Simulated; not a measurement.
## ZrO2: tetragonal against fluorite under pressure

Which form of ZrO2 has the lower enthalpy, and does pressure change the order? Both are relaxed at the same set pressures.

Calculated with an electronic-structure code, PBEsol, PAW files of the set soft_1, cutoff 600 eV, Fermi–Dirac smearing 0.02 eV, k-mesh 8×8×6, no spin polarisation, no spin-orbit coupling.

The fluorite cell takes smearing 0.02 eV and a 9×9×9 mesh.

Near zero pressure the tetragonal cell (P4_2/nmc, 6 atoms) is a = 3.5844 Å, b = 3.5844 Å, c = 5.1785 Å, α = 90.00°, β = 90.00°, γ = 90.00°; the fluorite cell (Fm-3m, 3 atoms) is a = 3.5809 Å, b = 3.5809 Å, c = 3.5809 Å, α = 60.00°, β = 60.00°, γ = 60.00°.

| P (GPa) | V, tetragonal (Å³) | V, fluorite (Å³) | ΔE (meV) | ΔH = ΔE + PΔV (meV) |
| --- | --- | --- | --- | --- |
| −4 | 34.052 | 33.003 | 62.4 | 88.5 |
| 5 | 32.438 | 31.862 | 62.4 | 44.4 |
| 10 | 31.725 | 31.308 | 55.1 | 29.1 |
| 15 | 31.099 | 30.801 | 46.0 | 18.1 |
| 20 | 30.535 | 30.330 | 35.9 | 10.3 |
| 30 | 29.562 | 29.486 | 15.9 | 1.9 |

Values are for a formula unit, differences are fluorite less tetragonal, and 1 GPa Å³ = 6.2415 meV. **Question.** Give ΔH at 0 GPa, a row left out above, and the pressure at which the two forms cross, if they do.

Least squares with ΔH = h0 + h1 P + h2 P² gives h0 = 67.7 meV, h1 = −4.58 meV/GPa and h2 = 0.081 meV/GPa². Since dH/dP = V, the slope should equal ΔV: −0.798 Å³ × 6.2415 = −4.98 meV/GPa at 0 GPa. At 0 GPa the fit gives 67.7 meV. The run itself gives 65.6 meV, so the estimate misses by 2.1 meV; the fitted rows themselves lie up to 2.4 meV off the law.

ΔH keeps its sign from -4 to 30 GPa, so the tetragonal form stays lower over the range; the fluorite form is denser and gains with pressure. This compares two forms alone, at zero temperature, without vibrations or barriers; other forms may lie lower. At this level the polar orthorhombic form lies below both at 0 GPa. At this level the monoclinic form lies below both at 0 GPa.

Wall times in the study that this comes from, which may hold more runs than are used here (PBEsol, ZrO2, cutoff 600 eV), on shared hosts:

| run | atoms | k-mesh | hardware | runs | wall time |
| --- | --- | --- | --- | --- | --- |
| cell relaxation | 6 | 8×8×6 | 4 threads of Arm Neoverse V1 | 1 | 20 s |
| cell relaxation and bands | 6 | 8×8×6 | 4 threads of Arm Neoverse V1 | 7 | 12 to 29 s each |
| cell relaxation | 3 | 9×9×9 | 4 threads of Arm Neoverse V1 | 1 | 3.4 s |
| cell relaxation and bands | 3 | 9×9×9 | 4 threads of Arm Neoverse V1 | 7 | 2.5 to 4.6 s each |
| cell relaxation and bands | 12 | 5×6×6 | 4 threads of AMD EPYC 7B13 (Zen 3) | 1 | 42 s |
| cell relaxation and bands | 12 | 6×6×6 | 4 threads of Arm Neoverse V2 | 1 | 47 s |
